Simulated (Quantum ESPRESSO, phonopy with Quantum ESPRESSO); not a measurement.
# CaSe (Fm-3m): a volume series of phonon spectra, part 6 of 8

Which modes of CaSe drive its thermal expansion?

Measurements to reproduce:
- heat capacity C_P per formula unit 48.1 J/mol/K near room temperature (given in “High-Throughput Prediction of Finite-Temperature Properties using the Quasi-Harmonic Approximation”, 2016, arXiv:1603.06924)

Quantum ESPRESSO 7.5; DFT LDA, scalar-relativistic, plane waves, GBRV ultrasoft pseudopotentials.

So far. Step 5 (Born charges and dielectric tensor): The Born charges sum to zero within 0.0080 e; the rest is removed before use. Acoustic frequencies in this log differ from zero by the error of the sum rule, which ph.x does not impose. Step 6 (Forces on a displaced cell): At this level the gap is 1.70 eV on the k-mesh of the self-consistent run, which can miss the band edges.

The database entry behind the starting cell differs from later determinations by our own check (0.1 to 0.3 % short, probably kX units), so it need not match the best structure at ambient conditions.

## Step 8: Lattice dynamics at this volume, V/V0 1

This step: DFT LDA, scalar-relativistic, plane waves, GBRV ultrasoft pseudopotentials (phonopy with Quantum ESPRESSO 4.10.0 / 7.5).

The job ended after 96 s (8 threads of Arm Neoverse V1, shared host).

This step gave:

| Item | Value |
| --- | --- |
| point group | m-3m |
| highest frequency | 267.4 cm⁻¹ |
| Debye temperature from the second moment | 308 K |
| lowest frequency on the path | 0 cm⁻¹ |
| zero-point energy | 0.05856 eV/cell |
| Γ frequencies | 0, 0, 0, 191.4, 191.4, 191.4 cm⁻¹ (negative: imaginary) |

Phonopy, LO-TO term from ph.x's tensors. The phonon branches at the labelled points (cm⁻¹):

| point | branch 1 | branch 2 | branch 3 | branch 4 | branch 5 | branch 6 |
| --- | --- | --- | --- | --- | --- | --- |
| Γ | 0 | 0 | 0 | 191 | 191 | 267 |
| halfway | 69 | 69 | 139 | 200 | 200 | 223 |
| X | 83 | 83 | 123 | 198 | 198 | 210 |
| halfway | 87 | 98 | 121 | 194 | 201 | 211 |
| U | 99 | 115 | 126 | 185 | 210 | 212 |
| jump to K | 99 | 115 | 126 | 185 | 210 | 212 |
| halfway | 79 | 108 | 132 | 162 | 205 | 250 |
| Γ | 0 | 0 | 0 | 191 | 191 | 267 |
| halfway | 83 | 83 | 114 | 181 | 181 | 265 |
| L | 127 | 127 | 162 | 164 | 164 | 262 |
| halfway | 115 | 116 | 144 | 174 | 192 | 238 |
| W | 107 | 107 | 132 | 184 | 209 | 209 |
| halfway | 92 | 107 | 119 | 193 | 202 | 211 |
| X | 83 | 83 | 123 | 198 | 198 | 210 |

The phonon branches as a text plot (rows in cm⁻¹):

```
    262 |**                      *******************
    251 |  **                   *                   **
    240 |    *                **                      *
    228 |                   **                         *
    217 |     **          **                            **
    206 |       *********** *****                       *********
    195 |*******  *******        ********             **     ****
    184 |                **        ***   ****        *  *****
    173 |                  *     **          ***  ******
    162 |                   **  *               *****
    150 |       **          ****               *    **
    139 |     **  *        *                 **       ***
    128 |          ***    *   ***               *****    ****
    117 |    *        ***** **              *  *     ***    *****
    106 |               *  ***  ***                     **** *
     95 |              ****   **           * **             ****
     84 |  **     ******        ***         *                 ***
     72 |     ****                 **
     61 |    *                   ****    ***
     50 |
     39 | ***                      ***   **
     28 |                            *  *
     17 | *
      6 |*                            **
         Γ           X  U|K            Γ         L        W     X
```

Harmonic. Thermo, by row:

| T (K) | F_vib (meV/atom) | S (J/mol-atom/K) | C_V (J/mol-atom/K) |
| --- | --- | --- | --- |
| 0 | 29.28 | 0 | 0 |
| 50 | 28.89 | 2.898 | 7.112 |
| 100 | 25.3 | 11.1 | 16.47 |
| 150 | 17.53 | 18.65 | 20.46 |
| 200 | 6.22 | 24.81 | 22.24 |
| 250 | -7.99 | 29.88 | 23.15 |
| 300 | -24.62 | 34.15 | 23.68 |
| 350 | -43.29 | 37.83 | 24 |
| 400 | -63.75 | 41.05 | 24.21 |
| 450 | -85.77 | 43.91 | 24.36 |
| 500 | -109.2 | 46.48 | 24.47 |
| 550 | -133.9 | 48.82 | 24.55 |
| 600 | -159.8 | 50.96 | 24.61 |
| 650 | -186.7 | 52.93 | 24.66 |
| 700 | -214.6 | 54.76 | 24.7 |
| 750 | -243.4 | 56.46 | 24.73 |
| 800 | -273.1 | 58.06 | 24.75 |
| 850 | -303.6 | 59.56 | 24.77 |
| 900 | -334.8 | 60.98 | 24.79 |
| 950 | -366.8 | 62.32 | 24.81 |
| 1000 | -399.4 | 63.59 | 24.82 |

The modes has structure finer than the step of the table below, so its rows give means over 5 cm⁻¹, whole bins alone (the curve runs from -10 to 285 cm⁻¹). Peaks (cm⁻¹: height): Ca 112.6: 0.0106, 199.8: 0.0425, 229.6: 0.0185, 238.8: 0.0196, 248.1: 0.0190; Se 121.8: 0.0510, 144.1: 0.0366, 199.8: 0.0152.

Phonopy on the run's constants, 17x17x17 mesh, Gaussian sigma 2.1 cm⁻¹. The modes by wavenumber; means over each step; values in 1/cm⁻¹/cell:

| wavenumber (cm⁻¹) | Ca | Se |
| --- | --- | --- |
| -5 | 4.2e-6 | 1.2e-5 |
| 0 | 2.9e-5 | 5.9e-5 |
| 5 | 3.9e-6 | 1.4e-5 |
| 10 | 0 | 2.0e-7 |
| 15 | 3.3e-5 | 7.2e-5 |
| 20 | 2.6e-4 | 5.1e-4 |
| 25 | 1.7e-4 | 3.4e-4 |
| 30 | 2.4e-4 | 4.9e-4 |
| 35 | 6.1e-4 | 0.00125 |
| 40 | 6.6e-4 | 0.00138 |
| 45 | 6.0e-4 | 0.00130 |
| 50 | 0.00104 | 0.00227 |
| 55 | 0.00156 | 0.00347 |
| 60 | 0.00153 | 0.00350 |
| 65 | 0.00200 | 0.00479 |
| 70 | 0.00269 | 0.00654 |
| 75 | 0.00358 | 0.00902 |
| 80 | 0.00515 | 0.0134 |
| 85 | 0.00783 | 0.0209 |
| 90 | 0.00850 | 0.0234 |
| 95 | 0.00934 | 0.0271 |
| 100 | 0.00930 | 0.0285 |
| 105 | 0.00967 | 0.0319 |
| 110 | 0.00960 | 0.0353 |
| 115 | 0.00896 | 0.0380 |
| 120 | 0.00807 | 0.0476 |
| 125 | 0.00522 | 0.0442 |
| 130 | 0.00352 | 0.0224 |
| 135 | 0.00435 | 0.0244 |
| 140 | 0.00509 | 0.0282 |
| 145 | 0.00537 | 0.0336 |
| 150 | 0.00295 | 0.0194 |
| 155 | 0.00396 | 0.00657 |
| 160 | 0.0105 | 0.00308 |
| 165 | 0.0195 | 0.00469 |
| 170 | 0.0243 | 0.00701 |
| 175 | 0.0276 | 0.00864 |
| 180 | 0.0310 | 0.00968 |
| 185 | 0.0321 | 0.0103 |
| 190 | 0.0320 | 0.0114 |
| 195 | 0.0371 | 0.0136 |
| 200 | 0.0411 | 0.0146 |
| 205 | 0.0328 | 0.0105 |
| 210 | 0.0275 | 0.00724 |
| 215 | 0.0195 | 0.00354 |
| 220 | 0.0172 | 0.00181 |
| 225 | 0.0147 | 0.00121 |
| 230 | 0.0166 | 0.00113 |
| 235 | 0.0141 | 0.00111 |
| 240 | 0.0166 | 0.00135 |
| 245 | 0.0139 | 0.00138 |
| 250 | 0.0153 | 0.00179 |
| 255 | 0.0149 | 0.00208 |
| 260 | 0.0131 | 0.00231 |
| 265 | 0.00614 | 0.00164 |
| 270 | 6.7e-4 | 2.6e-4 |
| 275 | 4.8e-6 | 1.6e-6 |
| 280 | 0 | 0 |

No LO-TO term. The modes at Γ (shares of kinetic energy by element, %):

| mode | frequency (cm⁻¹) | symmetry | Ca % | Se % |
| --- | --- | --- | --- | --- |
| 1 | 0.0 | T1u | 34 | 66 |
| 2 | 0.0 | T1u | 34 | 66 |
| 3 | 0.0 | T1u | 34 | 66 |
| 4 | 191.4 | T1u | 66 | 34 |
| 5 | 191.4 | T1u | 66 | 34 |
| 6 | 191.4 | T1u | 66 | 34 |

Displacements in mode 5 (191.4 cm⁻¹), the largest set to 1:
```
Ca1  0.00  0.00  1.00
Se2  0.00  0.00 -0.51
```

No mode is imaginary beyond numerical noise along the path.

The time given is that of the 2 pw.x runs on displaced cells behind this step.

## Step 9: Self-consistent run, V/V0 1.015

A tight ground state at this cell gives the energy of this member; its pressure is the stress at this cutoff, which can carry an offset from the finite basis.

This step: DFT LDA, scalar-relativistic, plane waves, GBRV ultrasoft pseudopotentials (Quantum ESPRESSO 7.5).

System of this step: CaSe. Symmetry: Fm-3m, No. 225, cubic system. The conventional cell has a = 5.820 Å, b = 5.820 Å, c = 5.820 Å, α = 90.00°, β = 90.00°, γ = 90.00°. Nearest to Ca lie 6 Se at 2.91 Å. Nearest to Se lie 6 Ca at 2.91 Å. Farther neighbours and most contacts between anions are not listed.

scf.in

```
 &control
    calculation='scf',
    prefix='x',
    outdir='./tmp',
    pseudo_dir='./pseudo',
    tprnfor=.true.,
    tstress=.true.,
 /
 &system
    ibrav=0,
    nat=2,
    ntyp=2,
    ecutwfc=40.0,
    ecutrho=240.0,
    occupations='fixed',
    nbnd=10,
 /
 &electrons
    conv_thr=1.0d-12,
    mixing_beta=0.7,
    electron_maxstep=100,
 /
ATOMIC_SPECIES
 Ca     40.0780  Ca.upf
 Se     78.9710  Se.upf
CELL_PARAMETERS angstrom
     0.000000000    2.910053014    2.910053014
     2.910053014    0.000000000    2.910053014
     2.910053014    2.910053014    0.000000000
ATOMIC_POSITIONS crystal
 Ca     0.000000000   0.000000000   0.000000000
 Se     0.500000000   0.500000000   0.500000000
K_POINTS automatic
 8 8 8 0 0 0
```

Launch:

```console
$ OMP_NUM_THREADS=1 mpirun -n 8 pw.x -nk 8 -in scf.in > scf.out
```

Log:

```text
[banner, memory and clock lines left out]
Program PWSCF v.7.5

     Message from routine setup:
     using ibrav=0 with symmetry is DISCOURAGED, use correct ibrav instead

     G-vector sticks info

     bravais-lattice index     =            0
     lattice parameter (alat)  =       7.7770  a.u.
     unit-cell volume          =     332.6054 (a.u.)^3
     number of atoms/cell      =            2
     number of atomic types    =            2
     number of electrons       =        16.00
[...]
atom    2 type  2   force =     0.00000000   -0.00000000    0.00000000

     Total force =     0.000000     Total SCF correction =     0.000000

     Computing stress (Cartesian axis) and pressure

          total   stress  (Ry/bohr**3)                   (kbar)     P=       -8.34
  -0.00005672   0.00000000   0.00000000           -8.34        0.00        0.00
   0.00000000  -0.00005672   0.00000000            0.00       -8.34        0.00
   0.00000000   0.00000000  -0.00005672            0.00        0.00       -8.34

     XML data file, charge density, pseudopotentials, collected wavefunctions
[key lines of the parts left out:]
!    total energy              =    -118.40626874 Ry
convergence has been achieved in  11 iterations
```

Wall time 2.9 s (8 MPI ranks); 22 s of CPU time.

At this level the gap is 1.75 eV on the k-mesh of the self-consistent run, which can miss the band edges.

## Step 10: Zone-centre response

In a polar crystal the Born charges and ε∞ give the long-range dipole term that a finite supercell misses. They are those of this k-mesh and were not tested on a denser one; where the gap is small they converge slowly, and the LO modes with them.

ph.in

```
phonons
 &inputph
    prefix='x',
    outdir='./tmp',
    fildyn='x.dyn',
    tr2_ph=1.0d-18,
    epsil=.true.,
 /
0.000000000 0.000000000 0.000000000
```

scf.in is that of step 9.

Launch:

```console
$ OMP_NUM_THREADS=1 mpirun -n 8 ph.x -nk 8 -in ph.in > ph.out
```

Log:

```text
[banner, memory and clock lines left out]
Program PHONON v.7.5

     ./tmp/x.save/

     IMPORTANT: XC functional enforced from input :
     Exchange-correlation= PZ
                           (   1   1   0   0   0   0   0)
     Any further DFT definition will be discarded
     Please, verify this is what you really want

     G-vector sticks info

     Reading collected, re-writing distributed wavefunctions in ./tmp/

     Number and degeneracy of irreps per q-point
       N         xq(1)         xq(2)         xq(3)   N irreps
[...]
freq (    1) =      -0.201635 [THz] =      -6.725828 [cm-1]
     freq (    2) =      -0.201635 [THz] =      -6.725828 [cm-1]
     freq (    3) =      -0.201635 [THz] =      -6.725828 [cm-1]
     freq (    4) =       5.567351 [THz] =     185.706829 [cm-1]
     freq (    5) =       5.567351 [THz] =     185.706829 [cm-1]
     freq (    6) =       5.567351 [THz] =     185.706829 [cm-1]
 **************************************************************************

     Mode symmetry, O_h (m-3m)  point group:

     freq (   1-   3) =         -6.7  [cm-1]   --> T_1u G_15  G_4- I
     freq (   4-   6) =        185.7  [cm-1]   --> T_1u G_15  G_4- I
```

Elapsed: 38 s, on 8 MPI ranks.

ε∞:

```
6.03 0.00 0.00
0.00 6.03 0.00
0.00 0.00 6.03
```

The Born charges sum to zero within 0.0077 e; the rest is removed before use. Acoustic frequencies in this log differ from zero by the error of the sum rule, which ph.x does not impose.

## Step 11: Forces on a displaced cell

One atom (for the harmonic constants) or a pair of atoms (for the cubic ones) is moved by a few hundredths of an ångström; the forces on all atoms give a column of force constants. The threshold is tight because the forces are small.

System of this step: CaSe. It takes space group Imm2 (No. 44, orthorhombic). Conventional cell: a = 8.231 Å, b = 11.640 Å, c = 8.231 Å, α = 90.00°, β = 90.00°, γ = 90.00°. Nearest to Ca lie 6 Se at 2.90 to 2.92 Å. Nearest to Ca lie 6 Se at 2.91 Å. Ca has 6 Se at 2.91 Å nearest. Nearest to Se lie 6 Ca at 2.91 Å. Farther neighbours and most contacts between anions are not listed.

disp-00001.in

```
 &control
    calculation='scf',
    prefix='x',
    outdir='./tmp',
    pseudo_dir='./pseudo',
    tprnfor=.true.,
    disk_io='none',
 /
 &system
    ibrav=0,
    nat=16,
    ntyp=2,
    ecutwfc=40.0,
    ecutrho=240.0,
    occupations='fixed',
    nbnd=66,
 /
 &electrons
    conv_thr=1.0d-11,
    mixing_beta=0.7,
    electron_maxstep=100,
 /
ATOMIC_SPECIES
 Ca     40.0780  Ca.upf
 Se     78.9710  Se.upf
CELL_PARAMETERS angstrom
     0.000000000    5.820106028    5.820106028
     5.820106028    0.000000000    5.820106028
     5.820106028    5.820106028    0.000000000
ATOMIC_POSITIONS crystal
 Ca     0.002429876   0.000000000   0.000000000
 Ca     0.500000000   0.000000000   0.000000000
 Ca     0.000000000   0.500000000   0.000000000
 Ca     0.500000000   0.500000000   0.000000000
 Ca     0.000000000   0.000000000   0.500000000
 Ca     0.500000000   0.000000000   0.500000000
 Ca     0.000000000   0.500000000   0.500000000
 Ca     0.500000000   0.500000000   0.500000000
 Se     0.250000000   0.250000000   0.250000000
 Se     0.750000000   0.250000000   0.250000000
 Se     0.250000000   0.750000000   0.250000000
 Se     0.750000000   0.750000000   0.250000000
 Se     0.250000000   0.250000000   0.750000000
 Se     0.750000000   0.250000000   0.750000000
 Se     0.250000000   0.750000000   0.750000000
 Se     0.750000000   0.750000000   0.750000000
K_POINTS automatic
 3 3 3 0 0 0
```

Launch:

```console
$ OMP_NUM_THREADS=1 mpirun -n 4 pw.x -nk 4 -in disp-00001.in > disp-00001.out
```

Log:

```text
[banner, memory and clock lines left out]
Program PWSCF v.7.5

     Message from routine setup:
     using ibrav=0 with symmetry is DISCOURAGED, use correct ibrav instead

     G-vector sticks info

     bravais-lattice index     =            0
     lattice parameter (alat)  =      15.5541  a.u.
     unit-cell volume          =    2660.8432 (a.u.)^3
     number of atoms/cell      =           16
     number of atomic types    =            2
     number of electrons       =       128.00
[...]
atom    1 type  1   force =    -0.00000000   -0.00273641   -0.00273641
     atom    2 type  1   force =     0.00000000    0.00068469    0.00068469
     atom    3 type  1   force =     0.00056010   -0.00001656    0.00012451
[...]
atom   15 type  2   force =     0.00000541    0.00007452    0.00007452
     atom   16 type  2   force =    -0.00000007    0.00000646    0.00000646

     Total force =     0.004515     Total SCF correction =     0.000005
     Message from routine punch:
     Nothing written, as per user request (disk_io='none')
[key lines of the parts left out:]
!    total energy              =    -947.24935945 Ry
convergence has been achieved in  13 iterations
```

Run time: 93 s. Hardware: 4 MPI ranks; 6.2 min of CPU time.

## Step 12: Lattice dynamics at this volume, V/V0 1.015

This step: DFT LDA, scalar-relativistic, plane waves, GBRV ultrasoft pseudopotentials (phonopy with Quantum ESPRESSO 4.10.0 / 7.5).

Wall time 93 s (8 threads).

No mode is imaginary beyond numerical noise along the path. The highest zone-centre mode (no LO–TO term) moved by -3.1 % for a volume change of +1.5 %.

The time given is that of the 2 pw.x runs on displaced cells behind this step.

## Step 13: Self-consistent run, V/V0 0.985

A tight ground state at this cell gives the energy of this member; its pressure is the stress at this cutoff, which can carry an offset from the finite basis.

This step: DFT LDA, scalar-relativistic, plane waves, GBRV ultrasoft pseudopotentials (Quantum ESPRESSO 7.5).

System of this step: CaSe. The structure is cubic, space group Fm-3m (No. 225). Conventional cell: a = 5.762 Å, b = 5.762 Å, c = 5.762 Å, α = 90.00°, β = 90.00°, γ = 90.00°. Nearest to Ca lie 6 Se at 2.88 Å. Se has 6 Ca at 2.88 Å nearest. Farther neighbours and most contacts between anions are not listed.

scf.in: that of step 10 with these lines changed.

```diff
@@ -26,5 +26,5 @@
 CELL_PARAMETERS angstrom
-     0.000000000    2.910053014    2.910053014
-     2.910053014    0.000000000    2.910053014
-     2.910053014    2.910053014    0.000000000
+     0.000000000    2.881095342    2.881095342
+     2.881095342    0.000000000    2.881095342
+     2.881095342    2.881095342    0.000000000
 ATOMIC_POSITIONS crystal
```

Launch:

```console
$ OMP_NUM_THREADS=1 mpirun -n 8 pw.x -nk 8 -in scf.in > scf.out
```

Log:

```text
[banner, memory and clock lines left out]
Program PWSCF v.7.5

     Message from routine setup:
     using ibrav=0 with symmetry is DISCOURAGED, use correct ibrav instead

     G-vector sticks info

     bravais-lattice index     =            0
     lattice parameter (alat)  =       7.6997  a.u.
     unit-cell volume          =     322.7747 (a.u.)^3
     number of atoms/cell      =            2
     number of atomic types    =            2
     number of electrons       =        16.00
[...]
atom    2 type  2   force =     0.00000000   -0.00000000    0.00000000

     Total force =     0.000000     Total SCF correction =     0.000000

     Computing stress (Cartesian axis) and pressure

          total   stress  (Ry/bohr**3)                   (kbar)     P=        8.92
   0.00006061   0.00000000  -0.00000000            8.92        0.00       -0.00
   0.00000000   0.00006061  -0.00000000            0.00        8.92       -0.00
  -0.00000000   0.00000000   0.00006061           -0.00        0.00        8.92

     XML data file, charge density, pseudopotentials, collected wavefunctions
[key lines of the parts left out:]
!    total energy              =    -118.40623143 Ry
convergence has been achieved in  12 iterations
```

The job ended after 2.9 s (8 MPI ranks).

The run ends at a pressure of 0.89 GPa.

## Step 14: Born charges and dielectric tensor

In a polar crystal the Born charges and ε∞ give the long-range dipole term that a finite supercell misses. They are those of this k-mesh and were not tested on a denser one; where the gap is small they converge slowly, and the LO modes with them.

ph.in is that of step 10.

scf.in is that of step 13.

Launch:

```console
$ OMP_NUM_THREADS=1 mpirun -n 8 ph.x -nk 8 -in ph.in > ph.out
```

Log:

```text
[banner, memory and clock lines left out]
Program PHONON v.7.5

     ./tmp/x.save/

     IMPORTANT: XC functional enforced from input :
     Exchange-correlation= PZ
                           (   1   1   0   0   0   0   0)
     Any further DFT definition will be discarded
     Please, verify this is what you really want

     G-vector sticks info

     Reading collected, re-writing distributed wavefunctions in ./tmp/

     Number and degeneracy of irreps per q-point
       N         xq(1)         xq(2)         xq(3)   N irreps
[...]
freq (    1) =      -0.236949 [THz] =      -7.903771 [cm-1]
     freq (    2) =      -0.236949 [THz] =      -7.903771 [cm-1]
     freq (    3) =      -0.236949 [THz] =      -7.903771 [cm-1]
     freq (    4) =       5.928195 [THz] =     197.743313 [cm-1]
     freq (    5) =       5.928195 [THz] =     197.743313 [cm-1]
     freq (    6) =       5.928195 [THz] =     197.743313 [cm-1]
 **************************************************************************

     Mode symmetry, O_h (m-3m)  point group:

     freq (   1-   3) =         -7.9  [cm-1]   --> T_1u G_15  G_4- I
     freq (   4-   6) =        197.7  [cm-1]   --> T_1u G_15  G_4- I
```

The job ended after 37 s (8 MPI ranks; 5 min of CPU time).

The Born charges sum to zero within 0.0083 e; the rest is removed before use. Acoustic frequencies in this log differ from zero by the error of the sum rule, which ph.x does not impose.

## Step 15: Forces on a displaced cell

One atom (for the harmonic constants) or a pair of atoms (for the cubic ones) is moved by a few hundredths of an ångström; the forces on all atoms give a column of force constants. The threshold is tight because the forces are small.

System of this step: CaSe. Symmetry: Imm2, No. 44, orthorhombic system. The conventional cell has a = 8.149 Å, b = 11.524 Å, c = 8.149 Å, α = 90.00°, β = 90.00°, γ = 90.00°. Nearest to Ca lie 6 Se at 2.87 to 2.90 Å. Ca has 6 Se at 2.88 Å nearest. Nearest to Ca lie 6 Se at 2.88 Å. Se has 6 Ca at 2.88 Å nearest. Farther neighbours and most contacts between anions are not listed.

disp-00001.in: that of step 11 with these lines changed.

```diff
@@ -26,7 +26,7 @@
 CELL_PARAMETERS angstrom
-     0.000000000    5.820106028    5.820106028
-     5.820106028    0.000000000    5.820106028
-     5.820106028    5.820106028    0.000000000
+     0.000000000    5.762190683    5.762190683
+     5.762190683    0.000000000    5.762190683
+     5.762190683    5.762190683    0.000000000
 ATOMIC_POSITIONS crystal
- Ca     0.002429876   0.000000000   0.000000000
+ Ca     0.002454298   0.000000000   0.000000000
  Ca     0.500000000   0.000000000   0.000000000
```

Launch:

```console
$ OMP_NUM_THREADS=1 mpirun -n 4 pw.x -nk 4 -in disp-00001.in > disp-00001.out
```

Log:

```text
[banner, memory and clock lines left out]
Program PWSCF v.7.5

     Message from routine setup:
     using ibrav=0 with symmetry is DISCOURAGED, use correct ibrav instead

     G-vector sticks info

     bravais-lattice index     =            0
     lattice parameter (alat)  =      15.3993  a.u.
     unit-cell volume          =    2582.1976 (a.u.)^3
     number of atoms/cell      =           16
     number of atomic types    =            2
     number of electrons       =       128.00
[...]
atom    1 type  1   force =    -0.00000000   -0.00303402   -0.00303402
     atom    2 type  1   force =    -0.00000000    0.00071341    0.00071341
     atom    3 type  1   force =     0.00057586   -0.00001807    0.00013739
[...]
atom   15 type  2   force =     0.00001056    0.00006484    0.00006484
     atom   16 type  2   force =    -0.00000011    0.00000879    0.00000879

     Total force =     0.004992     Total SCF correction =     0.000004
     Message from routine punch:
     Nothing written, as per user request (disk_io='none')
[key lines of the parts left out:]
!    total energy              =    -947.24898178 Ry
convergence has been achieved in  12 iterations
```

Elapsed: 86 s, on 4 MPI ranks; 5.8 min of CPU time.

(Continued in part 7 of 8.)

[Logs are printed without paths, hosts, clocks, repeated set-up lines and the standing remarks that a program may print on its own settings, such as how far it seeks lower states.]

[Hosts, paths, dates, database ids (printed as entryN), source tags and the programs' standing remarks are cut or masked in the printed files.]

[A step with changed settings may run another functional than the one named; its input shows which.]

[Of the runs on displaced cells, only some may be shown.]
